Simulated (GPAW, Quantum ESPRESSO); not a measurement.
Two runs for the O K edge of atom 5 in Ca3GeO (Pm-3m). Run A: Quantum ESPRESSO XSpectra, LDA, excited-electron core hole (neutral cell), 10-atom cell with 6.7 Å between holes, 6×6×6 k points, dipole transitions, Lorentzian half width 0.4 eV. Run B differs in one choice.

Energy from the energy zero of the input (xe0, at the border of filled and empty states); intensity scaled to a mean of 1 over the first 20 eV:

```
E (eV)     A     B
  -2.0  0.09  0.07
  -1.4  0.13  0.10
  -0.8  0.23  0.17
  -0.2  0.63  0.48
   0.4  1.41  1.49
   1.0  1.66  1.72
   1.6  1.41  1.38
   2.2  1.22  1.18
   2.8  1.13  1.01
   3.4  1.77  1.72
   4.0  2.50  2.67
   4.6  2.08  2.05
   5.2  1.65  1.60
   5.8  0.85  0.91
   6.4  0.95  0.97
   7.0  1.27  1.09
   7.6  0.78  0.80
   8.2  0.46  0.57
   8.8  0.37  0.50
   9.4  0.43  0.52
  10.0  0.54  0.56
  10.6  0.54  0.60
  11.2  0.67  0.66
  11.8  0.71  0.70
  12.4  0.72  0.75
  13.0  0.88  0.81
  13.6  1.07  0.86
  14.2  1.00  0.86
  14.8  0.93  0.84
  15.4  0.90  0.81
  16.0  0.74  0.78
  16.6  0.71  0.76
  17.2  0.70  0.75
  17.8  0.83  0.75
  18.4  0.68  0.76
  19.0  0.66  0.78
  19.6  0.78  0.82
  20.2  1.13  0.85
  20.8  1.29  0.86
  21.4  0.94  0.86
  22.0  0.83  0.85
  22.6  0.90  0.84
  23.2  1.16  0.83
  23.8  1.00  0.81
  24.4  0.88  0.78
  25.0  0.68  0.76
  25.6  0.68  0.74
  26.2  0.76  0.73
  26.8  0.82  0.72
  27.4  0.78  0.71
  28.0  0.78  0.69
  28.6  0.71  0.68
  29.2  0.69  0.67
  29.8  0.70  0.66
  30.4  0.70  0.65
  31.0  0.79  0.63
  31.6  0.78  0.62
```

What was changed?
a) the radius of the reconstruction
b) the k mesh of the field
c) the size of the supercell
d) the broadening

(d): run B changes the broadening from Lorentzian half width 0.4 eV to Lorentzian half width 0.3 eV up to 4 eV, rising linearly to 2.5 eV at 25 eV. Against the first run the r.m.s. difference is 12 %. The highest intensity below 16 eV goes from 3.9 eV (2.51) to 3.9 eV (2.73). Other settings could leave a like mark; this is the one that was changed.

Wall times in the study that this comes from, which may hold more runs than are used here (LDA, Ca3GeO, cutoff 50 Ry), on shared hosts:

| program | run | atoms | k-mesh | core hole | hardware | wall time |
| --- | --- | --- | --- | --- | --- | --- |
| Quantum ESPRESSO's pw.x | SCF | 5 | 6×6×6 | – | 4 MPI ranks of Arm Neoverse V2 | 18 s |
| Quantum ESPRESSO's pw.x | SCF | 10 | 5×5×5 | XCH | 4 MPI ranks of Arm Neoverse V2 | 50 s |
| Quantum ESPRESSO's xspectra.x | absorption spectrum | 10 | 6×6×6 | XCH | 4 MPI ranks of Arm Neoverse V2 | 3.1 min |
| Quantum ESPRESSO's xspectra.x | a stored spectrum broadened anew | 10 | 6×6×6 | XCH | 1 thread of Arm Neoverse V2 | 2.7 s |

Each time is that of one step. Some steps read the files of earlier runs, which need not all be listed here.

[Banner, clock and machine lines of the logs are left out without a mark of their own.]

[Logs are printed without paths, hosts, clocks, repeated set-up lines and the standing remarks that a program may print on its own settings, such as how far it seeks lower states.]

[Hosts, paths, dates, database ids (printed as entryN), source tags and the programs' standing remarks are cut or masked in the printed files.]

[Lists of maxima count a maximum above −3 eV only where it reaches 4 % of the highest in the window and stands out from its surroundings by 2 % of it (1.5 % where it reaches 55 %); shoulders and weaker maxima are passed over, and of the rest the first, up to two pre-edge ones and the few strongest are named.]

[This study's Quantum ESPRESSO runs used version 7.5.]
